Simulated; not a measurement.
**Lattice dynamics of AgI (Iodargyrite, P6_3mc)**

Task: relax AgI (Iodargyrite, P6_3mc), then find its harmonic phonons.

Main program and level: unnamed code; DFT PBE, scalar-relativistic, plane waves, PAW.

The database entry behind the starting cell is an old determination (1935), so it need not match the best structure at ambient conditions.

### Step 1. The structure

It takes space group P6_3mc (No. 186, hexagonal). Conventional cell: a = 4.590 Å, b = 4.590 Å, c = 7.520 Å, α = 90.00°, β = 90.00°, γ = 120.00°. Ag has 4 I at 2.78 to 2.82 Å nearest. Nearest to I lie 4 Ag at 2.78 to 2.82 Å. Farther neighbours and most contacts between anions are not listed.

### Step 2. Relaxation

Harmonic phonons are second derivatives at a point where the forces vanish, and they are wanted at zero stress, so atoms and cell are relaxed first.

The input, input.yaml:

```yaml
crystal:
  lattice:
    - [4.59, 0.0, 0.0]
    - [-2.295, 3.9750566034, 0.0]
    - [0.0, 0.0, 7.52]
  atoms:
    - { symbol: Ag, position: [0.6666666667, 0.3333333333, 0.63] }
    - { symbol: Ag, position: [0.3333333333, 0.6666666667, 0.13] }
    - { symbol: I, position: [0.6666666667, 0.3333333333, 0.0] }
    - { symbol: I, position: [0.3333333333, 0.6666666667, 0.5] }
kpoints:
  mp_grid: { grid: [6, 6, 4] }
hamiltonian:
  xc: pbe
scf:
  occupations: { method: gaussian, width: 0.02 }
output:
  forces: true
  stress: true
  eigenvalues: true
relax:
  adjacent_minimum: "off"
  f_tol: 0.005
  max_steps: 80
  cell: { stress_tol: 0.05 }
```

On the command line:

```bash
$ dft run input.yaml --threads 8 --pin off --max-ram 14336MiB --backend cpu --events-out ev --progress --plain --runs-dir out
```

Numbers of over 12 decimals in the logs are rounded to 6 here.

What it wrote:

```text
Engine: dft, x86_64-unknown-linux-gnu
Pseudopotentials: kind: paw
Pseudopotential: Ag, paw, valence charge 19, recommended cutoff 420 eV (normal), Ag.paw
Pseudopotential: I, paw, valence charge 17, recommended cutoff 420 eV (normal), I.paw
Functional definition: PBE
  parameter kappa = 0.804
  parameter beta = 0.066725
  exchange = pbe_x(kappa = kappa, mu = beta*pi^2/3)
  correlation = pbe_c(beta = beta)
Crystal: 4 atoms, lattice volume = 137.206 Å³
Basis set: ecut = 420 eV, 2731 PW (Γ), exchange–correlation on 64×64×108 points (8 copies of the dense FFT grid, shifted against one another)
Bands: 44, of which v1, the nominal top of the filled ones, is band 36 counted from 1 (35 counted from 0)
Symmetry: 12 space group operations
Space group: P63mc (ITA 186), of the structure as read, at distance tolerance 5.2e-5 Å
k-points: 21 of 144 (time reversal used)
Non-local potential: Ag, projectors of the file, l = 0: 3, l = 1: 2, l = 2: 2, l = 3: 1
Non-local potential: I, projectors of the file, l = 0: 2, l = 1: 2, l = 2: 2, l = 3: 2
PAW form: soft (Blöchl's): semilocal exchange-correlation on the pseudo side does not see the compensation charge
PAW one-centre angular grid: Ag, 590 points (default); XC on 64 Gauss nodes
PAW one-centre angular grid: I, 590 points (default); XC on 64 Gauss nodes
Initial density: superposition of atomic densities (neutral atoms: chi_scale 0, normalization atom), corrected by the library's trained network
Initial wavefunctions: pseudopotential atomic-orbital guess
Functional: x = pbe(κ = 0.804, μ = 0.219515), c = pbe(β = 0.066725)
SCF iter   1: F=—  HF=-30207.962025 eV  |F-HF|=—  |Δ(HF+E_count)|=         —  Δρ=9.41e-4  dr2=2.08e-3  ethr=1.77e-3  ⟨swp⟩=8.2  Hψ=4092  notcnv=0  defer=2
preconditioner: auto → Resta (q_TF=auto, 2.450 Å⁻¹)  ε∞=4.9  [insulator: Δε(μ)=1.371 eV  Ē_g=9.640 eV  σ=0.020 eV  W_gap=1.00  n_scr=34 (ndim 8)  ℏωp=19.0 eV  f_vac=0.219  D(μ)=0.00/eV (n_scr^D=0)  ε∞_Penn≈4.9]
SCF iter   2: F=—  HF=-30207.962823 eV  |F-HF|=—  |Δ(HF+E_count)|=   7.98e-4  Δρ=6.24e-4  dr2=8.52e-4  ethr=2.88e-6  ⟨swp⟩=3.0  Hψ=1706  notcnv=0  defer=62
SCF iter   3: F=—  HF=-30207.962856 eV  |F-HF|=—  |Δ(HF+E_count)|=   3.24e-5  Δρ=3.30e-4  dr2=1.57e-4  ethr=1.18e-6  ⟨swp⟩=2.0  Hψ=1303  notcnv=0  defer=62
SCF iter   4: F=—  HF=-30207.962878 eV  |F-HF|=—  |Δ(HF+E_count)|=   2.20e-5  Δρ=1.09e-4  dr2=1.64e-5  ethr=2.18e-7  ⟨swp⟩=2.0  Hψ=1231  notcnv=0  defer=62
SCF iter   5: F=—  HF=-30207.962911 eV  |F-HF|=—  |Δ(HF+E_count)|=   3.34e-5  Δρ=4.24e-5  dr2=3.78e-6  ethr=2.28e-8  ⟨swp⟩=2.0  Hψ=1187  notcnv=0  defer=62
SCF iter   6: F=—  HF=-30207.962918 eV  |F-HF|=—  |Δ(HF+E_count)|=   7.13e-6  Δρ=1.19e-5  dr2=2.45e-7  ethr=5.25e-9  ⟨swp⟩=2.0  Hψ=1239  notcnv=0  defer=62
SCF iter   7: F=-30207.962919 eV  HF=-30207.962919 eV  |F-HF|=3.07e-8  |Δ(HF+E_count)|=   3.53e-7  Δρ=6.38e-6  dr2=6.57e-8  ethr=1.39e-10  ⟨swp⟩=10.8  Hψ=4174  notcnv=0
SCF 1 converged in 7 iterations: F = -30207.962919 eV  dr2 = 6.57e-8
  greatest PAW one-centre occupation: 1.000 electrons in one spin orbital (limit 2), on the Ag atom at site 1 (counted from 0), in its partial waves of l = 0
relax step   1: F+E_penalty+E_count = -30207.96291881 eV  Δ(F+E_penalty+E_count) = +0.000e0 eV  max|allowed force component| = 8.161e-2 eV/Å  Δτ_max = 0.0000 Å  P = +1.828 GPa  Ω = 137.206 Å³  (7 SCF iters, dr2 threshold 1.00e-7 eV, accepted)
Crystal: 4 atoms, lattice volume = 147.253 Å³
Basis set: ecut = 420 eV, 2875 PW (Γ), exchange–correlation on 64×64×108 points (8 copies of the dense FFT grid, shifted against one another)
Initial density: handed on by an earlier stage of this run
Initial wavefunctions: those handed on with the density
iter 1 solved again at ethr=1.25e-5 eV; its pass at ethr=3.10e-3 eV (dr2=8.99e-3 eV) is discarded
SCF iter   1: F=—  HF=-30208.009923 eV  |F-HF|=—  |Δ(HF+E_count)|=         —  Δρ=1.99e-3  dr2=9.65e-3  ethr=1.25e-5  ⟨swp⟩=3.3  Hψ=4981  notcnv=0
preconditioner: auto → Resta (q_TF=auto, 2.422 Å⁻¹)  ε∞=4.9  [insulator: Δε(μ)=1.394 eV  Ē_g=9.346 eV  σ=0.020 eV  W_gap=1.00  n_scr=34 (ndim 8)  ℏωp=18.4 eV  f_vac=0.242  D(μ)=0.00/eV (n_scr^D=0)  ε∞_Penn≈4.9]
SCF iter   2: F=—  HF=-30208.007602 eV  |F-HF|=—  |Δ(HF+E_count)|=   2.32e-3  Δρ=1.04e-3  dr2=2.59e-3  ethr=1.25e-5  ⟨swp⟩=2.0  Hψ=1096  notcnv=0
SCF iter   3: F=—  HF=-30208.007191 eV  |F-HF|=—  |Δ(HF+E_count)|=   4.10e-4  Δρ=2.17e-4  dr2=8.51e-5  ethr=3.59e-6  ⟨swp⟩=2.0  Hψ=1468  notcnv=0
SCF iter   4: F=—  HF=-30208.007246 eV  |F-HF|=—  |Δ(HF+E_count)|=   5.44e-5  Δρ=8.81e-5  dr2=2.22e-5  ethr=1.18e-7  ⟨swp⟩=2.0  Hψ=1413  notcnv=0
SCF iter   5: F=—  HF=-30208.007265 eV  |F-HF|=—  |Δ(HF+E_count)|=   1.88e-5  Δρ=4.84e-5  dr2=3.35e-6  ethr=3.08e-8  ⟨swp⟩=2.0  Hψ=1298  notcnv=0
SCF iter   6: F=—  HF=-30208.007268 eV  |F-HF|=—  |Δ(HF+E_count)|=   3.17e-6  Δρ=2.09e-5  dr2=7.39e-7  ethr=4.65e-9  ⟨swp⟩=2.0  Hψ=1638  notcnv=0
SCF iter   7: F=-30208.007269 eV  HF=-30208.007268 eV  |F-HF|=1.65e-7  |Δ(HF+E_count)|=   6.77e-7  Δρ=4.66e-6  dr2=5.60e-8  ethr=5.56e-10  ⟨swp⟩=7.1  Hψ=3789  notcnv=0
SCF 2 converged in 7 iterations: F = -30208.007269 eV  dr2 = 5.60e-8
relax step   2: F+E_penalty+E_count = -30208.00726865 eV  Δ(F+E_penalty+E_count) = -4.435e-2 eV  max|allowed force component| = 1.897e-2 eV/Å  Δτ_max = 0.0080 Å  P = -0.262 GPa  Ω = 147.253 Å³  energy of the carried Pulay correction = -1.904e-3 eV  (7 SCF iters, dr2 threshold 4.00e-7 eV, accepted)
Crystal: 4 atoms, lattice volume = 145.937 Å³
Basis set: ecut = 420 eV, 2839 PW (Γ), exchange–correlation on 64×64×108 points (8 copies of the dense FFT grid, shifted against one another)
iter 1 solved again at ethr=5.55e-7 eV; its pass at ethr=3.10e-3 eV (dr2=4.00e-4 eV) is discarded
SCF iter   1: F=—  HF=-30208.009006 eV  |F-HF|=—  |Δ(HF+E_count)|=         —  Δρ=3.15e-4  dr2=2.12e-4  ethr=5.55e-7  ⟨swp⟩=3.0  Hψ=4498  notcnv=0
preconditioner: auto → Resta (q_TF=auto, 2.425 Å⁻¹)  ε∞=4.9  [insulator: Δε(μ)=1.362 eV  Ē_g=9.381 eV  σ=0.020 eV  W_gap=1.00  n_scr=34 (ndim 8)  ℏωp=18.4 eV  f_vac=0.237  D(μ)=0.00/eV (n_scr^D=0)  ε∞_Penn≈4.9]
SCF iter   2: F=—  HF=-30208.008948 eV  |F-HF|=—  |Δ(HF+E_count)|=   5.80e-5  Δρ=1.52e-4  dr2=4.76e-5  ethr=2.95e-7  ⟨swp⟩=2.6  Hψ=1498  notcnv=0
SCF iter   3: F=—  HF=-30208.008943 eV  |F-HF|=—  |Δ(HF+E_count)|=   4.44e-6  Δρ=3.02e-5  dr2=1.90e-6  ethr=6.61e-8  ⟨swp⟩=2.0  Hψ=1271  notcnv=0
SCF iter   4: F=—  HF=-30208.008944 eV  |F-HF|=—  |Δ(HF+E_count)|=   7.59e-7  Δρ=9.06e-6  dr2=2.46e-7  ethr=2.50e-10  ⟨swp⟩=7.1  Hψ=3979  notcnv=0
SCF iter   5: F=-30208.008944 eV  HF=-30208.008944 eV  |F-HF|=4.65e-8  |Δ(HF+E_count)|=   1.94e-7  Δρ=3.20e-6  dr2=3.27e-8  ethr=2.50e-10  ⟨swp⟩=5.1  Hψ=3262  notcnv=0
SCF 3 converged in 5 iterations: F = -30208.008944 eV  dr2 = 3.27e-8
relax step   3: F+E_penalty+E_count = -30208.00894439 eV  Δ(F+E_penalty+E_count) = -1.676e-3 eV  max|allowed force component| = 1.194e-2 eV/Å  Δτ_max = 0.0033 Å  P = -0.038 GPa  Ω = 145.937 Å³  energy of the carried Pulay correction = -1.667e-3 eV  (5 SCF iters, dr2 threshold 1.80e-7 eV, accepted)
[...]
relax step   4: F+E_penalty+E_count = -30208.00916480 eV  Δ(F+E_penalty+E_count) = -2.204e-4 eV  max|allowed force component| = 1.489e-3 eV/Å  Δτ_max = 0.0064 Å  P = -0.002 GPa  Ω = 145.744 Å³  energy of the carried Pulay correction = -1.632e-3 eV  (6 SCF iters, dr2 threshold 8.92e-9 eV, accepted)
Initial wavefunctions: pseudopotential atomic-orbital guess (no wavefunctions were taken with the density)
iter 1 solved again at ethr=6.93e-7 eV; its pass at ethr=3.10e-3 eV (dr2=4.99e-4 eV) is discarded
SCF iter   1: F=—  HF=-30207.986020 eV  |F-HF|=—  |Δ(HF+E_count)|=         —  Δρ=6.31e-4  dr2=1.87e-5  ethr=6.93e-7  ⟨swp⟩=3.3  Hψ=6252  notcnv=0
preconditioner: auto → Resta (q_TF=auto, 2.426 Å⁻¹)  ε∞=4.9  [insulator: Δε(μ)=1.368 eV  Ē_g=9.388 eV  σ=0.020 eV  W_gap=1.00  n_scr=34 (ndim 8)  ℏωp=18.5 eV  f_vac=0.236  D(μ)=0.00/eV (n_scr^D=0)  ε∞_Penn≈4.9]
SCF iter   2: F=—  HF=-30208.003324 eV  |F-HF|=—  |Δ(HF+E_count)|=   1.73e-2  Δρ=3.19e-4  dr2=3.70e-6  ethr=2.60e-8  ⟨swp⟩=2.5  Hψ=1494  notcnv=0
SCF iter   3: F=—  HF=-30208.010427 eV  |F-HF|=—  |Δ(HF+E_count)|=   7.10e-3  Δρ=4.64e-5  dr2=3.88e-7  ethr=5.14e-9  ⟨swp⟩=2.0  Hψ=1781  notcnv=0
SCF iter   4: F=—  HF=-30208.010562 eV  |F-HF|=—  |Δ(HF+E_count)|=   1.35e-4  Δρ=1.49e-5  dr2=1.10e-7  ethr=5.38e-10  ⟨swp⟩=2.0  Hψ=1638  notcnv=0
SCF iter   5: F=—  HF=-30208.010576 eV  |F-HF|=—  |Δ(HF+E_count)|=   1.34e-5  Δρ=2.20e-6  dr2=1.23e-8  ethr=1.53e-10  ⟨swp⟩=2.0  Hψ=1268  notcnv=0
SCF iter   6: F=—  HF=-30208.010576 eV  |F-HF|=—  |Δ(HF+E_count)|=   1.14e-7  Δρ=5.98e-7  dr2=9.99e-10  ethr=1.71e-11  ⟨swp⟩=2.0  Hψ=1302  notcnv=0
SCF iter   7: F=—  HF=-30208.010576 eV  |F-HF|=—  |Δ(HF+E_count)|=   2.06e-9  Δρ=1.91e-7  dr2=6.41e-11  ethr=1.39e-12  ⟨swp⟩=2.0  Hψ=1512  notcnv=0
SCF iter   8: F=-30208.010576 eV  HF=-30208.010576 eV  |F-HF|=2.18e-11  |Δ(HF+E_count)|=  1.82e-10  Δρ=5.83e-8  dr2=5.96e-12  ethr=1.00e-12  ⟨swp⟩=5.9  Hψ=3339  notcnv=0
SCF 5 converged in 8 iterations: F = -30208.010576 eV  dr2 = 5.96e-12
  greatest PAW one-centre occupation: 1.000 electrons in one spin orbital (limit 2), on the Ag atom at site 0 (counted from 0), in its partial waves of l = 0
relax step   5: F+E_penalty+E_count = -30208.01057598 eV  Δ(F+E_penalty+E_count) = -1.411e-3 eV  max|allowed force component| = 1.486e-3 eV/Å  Δτ_max = 0.0000 Å  P = -0.012 GPa  Ω = 145.744 Å³  stress off target by 1.38e-2 GPa  SCF on the basis re-selected at this cell (its energy is not comparable with the rows above)  (8 SCF iters)
basis re-selected at this cell: Δ(F+E_penalty+E_count) = -1.411e-3 eV, ΔP = -0.010 GPa vs the last step (what re-selecting the basis moved, of the pressure what is left beyond the Pulay correction that the steps carried, after the strain that the cell walked since its last selection, with what the two solves' SCF thresholds leave and, on support functions, any second-order correction that the steps lacked; it is no m [...]
SCF converged after 8 iterations
Free energy (F): -30208.010576 eV
Harris-Foulkes:  -30208.010576 eV  (|F-HF|=2.18e-11)
Internal energy: -30208.010576 eV  (E = F + TS)
E sigma→0 (E₀):  -30208.010576 eV
Fermi energy:    6.600079 eV
--- Per-component energies (eV) ---
  E_band       = -1606.369926
  E_kinetic    = 1432.447604
  E_local      = -11311.595824  (includes V_loc(G=0)·N_el)
  E_nonlocal   = -15.871754
  E_hartree    = 5337.828115
  E_xc         = -622.152588
  E_vxc        = -721.870937  (∫ρ·V_xc dr)
  E_paw        = -17442.322157  (= ΣΔE_a)
  E_vpaw       = -1665.135658  (= ΣTr[D̂ρ^β])
  E_aug_tail   = 0.000535  (compensation charges beyond the density's cutoff)
  E_ewald      = -7586.344507
  E_smearing   = -0.000000  (= −TS)
  E_closure    = -0.000000  (closes the sum)
  Σ components = -30208.010576   (vs F -30208.010576, Δ=0.00e0)
--- Forces (eV/Å), atoms counted from 1 ---
  atom   1  Ag    -0.00000000    -0.00000000    -0.00148601
  atom   2  Ag     0.00000000     0.00000000    -0.00148601
  atom   3  I      0.00000000    -0.00000000     0.00148587
  atom   4  I      0.00000000     0.00000000     0.00148587
  max |Σ_I F_I| component: 2.77e-7 eV/Å
--- Stress (GPa, compression-positive) ---
       -0.013836      -0.000000      -0.000000
        0.000000      -0.013836      -0.000000
       -0.000000      -0.000000      -0.007888
  P = ⅓ Tr σ = -0.0119 GPa (-0.119 kbar)
--- Band table (eV; the first three rows and the last of 21) ---
  k-point 0: bands = [... 32 lower, 5.2822, 5.8594, 5.9167, 5.9167, 7.2833, 8.5906, 11.7798, 11.7798, ... 4 higher]
  k-point 1: bands = [... 32 lower, 5.3713, 5.3713, 5.8194, 5.8194, 7.9027, 8.6295, 11.5679, 11.8442, ... 4 higher]
  k-point 2: bands = [... 32 lower, 5.5913, 5.5913, 5.5913, 5.5913, 8.5520, 8.5520, 11.5695, 11.5695, ... 4 higher]
  k-point 20: bands = [... 32 lower, 4.1948, 4.1948, 4.9071, 4.9071, 9.8281, 9.8281, 11.6899, 11.6899, ... 4 higher]
--- Relaxed structure (4 steps of the walk, 4 accepted, 1 SCFs on fresh bases) ---
  F+E_penalty+E_count = -30208.01057598 eV   max|allowed force component| = 1.486e-3 eV/Å   (the final SCF, on the basis selected at the relaxed cell)
  cell:  # Å, volume = 145.7441 Å³
    - [4.685864, -3.547672580819556e-18, 0]
    - [-2.342932, 4.058077, 0]
    - [0, 0, 7.664453]
  atoms:
    - { symbol: Ag, position: [0.666667, 0.333333, 0.627657] }
    - { symbol: Ag, position: [0.333333, 0.666667, 0.127657] }
    - { symbol: I, position: [0.666667, 0.333333, 0.00234268] }
    - { symbol: I, position: [0.333333, 0.666667, 0.502343] }
```

Run time: 14 s. Hardware: 8 threads of Intel Xeon at 2.70GHz, shared host; peak memory 0.68 GiB; 86 s of CPU time.

The steps of the relaxation:

```tsv
step	energy less that of the first step (eV)	largest force component (eV/Å)	pressure (GPa)	volume (Å³)
1	0.0000	0.0816	1.83	137.21
2	-0.0444	0.0190	-0.26	147.25
3	-0.0460	0.0119	-0.04	145.94
4	-0.0462	0.0015	0.00	145.74
5*	-0.0477	0.0015	-0.01	145.74
```

Relaxation steps marked * repeat the geometry before them on a plane-wave basis chosen anew for their cell, so energy and pressure can jump there.

Forces are held to the 12 operations that the run works with; a distortion that breaks them can't arise in this run.

```tsv
conventional cell, symmetrised	before	after	change
a (Å)	4.590	4.686	+2.1 %
b (Å)	4.590	4.686	+2.1 %
c (Å)	7.520	7.664	+1.9 %
volume (Å³/atom)	34.30	36.44	+6.2 %
```

The atoms that moved most (Å, as changes of fractional coordinates times the final cell):

```tsv
atom	dx	dy	dz	length
Ag1	0.000	0.000	-0.018	0.018
I3	0.000	0.000	0.018	0.018
I4	0.000	0.000	0.018	0.018
Ag2	0.000	0.000	-0.018	0.018
```

Final coordinates:

```xyz
4
Lattice="4.6859 0.0000 0.0000 -2.3429 4.0581 0.0000 0.0000 0.0000 7.6645" Properties=species:S:1:pos:R:3 pbc="T T T"
Ag    2.3429    1.3527    4.8106
Ag    0.0000    2.7054    0.9784
I     2.3429    1.3527    0.0180
I     0.0000    2.7054    3.8502
```

Numbers from this step:

```
pressure           : -0.01185 GPa
gap on the k-mesh  : 1.367 eV
volume per atom    : 36.44 Å³
direct gap on mesh : 1.367 eV
```

In this step the volume went from 34.30 to 36.44 Å³/atom.

### Step 3. Relaxing to small forces for the phonons

Phonons need a cell at rest on their own settings, so the relaxation is repeated with tight tolerances on forces and stress, using the mesh and the filling of the phonon run that follows.

The input, input.yaml:

```yaml
crystal:
  lattice:
    - [4.6858637815, 0.0, 0.0]
    - [-2.3429318907, 4.0580770734, 0.0]
    - [0.0, 0.0, 7.6644529074]
  atoms:
    - { symbol: Ag, position: [0.6666666667, 0.3333333333, 0.627657323] }
    - { symbol: Ag, position: [0.3333333333, 0.6666666667, 0.127657323] }
    - { symbol: I, position: [0.6666666667, 0.3333333333, 0.002342677] }
    - { symbol: I, position: [0.3333333333, 0.6666666667, 0.502342677] }
kpoints:
  mp_grid: { grid: [6, 6, 4] }
hamiltonian:
  xc: pbe
scf:
  occupations: { method: fixed }
output:
  forces: true
  stress: true
  eigenvalues: true
relax:
  adjacent_minimum: "off"
  f_tol: 0.001
  max_steps: 60
  cell: { stress_tol: 0.01 }
```

What it wrote:

```text
[...]
Crystal: 4 atoms, lattice volume = 145.744 Å³
Basis set: ecut = 420 eV, 2839 PW (Γ), exchange–correlation on 64×64×108 points (8 copies of the dense FFT grid, shifted against one another)
Bands: 44, of which v1, the nominal top of the filled ones, is band 36 counted from 1 (35 counted from 0)
Symmetry: 12 space group operations
[...]
--- Relaxed structure (2 steps of the walk, 2 accepted, 1 SCFs on fresh bases) ---
[...]
cell:  # Å, volume = 145.6746 Å³
    - [4.685157, -2.8863082833523252e-11, 0]
    - [-2.342578, 4.057465, 0]
    - [0, 0, 7.663106]
  atoms:
    - { symbol: Ag, position: [0.666667, 0.333333, 0.627623] }
    - { symbol: Ag, position: [0.333333, 0.666667, 0.127623] }
    - { symbol: I, position: [0.666667, 0.333333, 0.00237741] }
    - { symbol: I, position: [0.333333, 0.666667, 0.502377] }
[key lines of the parts left out:]
SCF converged after 6 iterations
Free energy (F): -30208.010586 eV
Fermi energy:    5.923429 eV
P = ⅓ Tr σ = 0.0005 GPa (0.005 kbar)
```

Elapsed: 9.1 s, on 8 threads; peak memory 0.69 GiB; 57 s of CPU time.

Little changed from the start: no atom moved by 0.005 Å and no cell edge by 0.1 %.

This step gave:

```yaml
pressure: 5.44e-4 GPa
volume_per_atom: 36.42 Å³
```

The largest force component left is 0.63 meV/Å and the pressure is 0.001 GPa, within the tolerances set. The cell now holds 36.42 Å³/atom.

(Part 1 of 2 ends here.)

[Logs are printed without paths, hosts, clocks, repeated set-up lines and the standing remarks that a program may print on its own settings, such as how far it seeks lower states.]

[Hosts, paths, dates, database ids (printed as entryN), source tags and the programs' standing remarks are cut or masked in the printed files.]
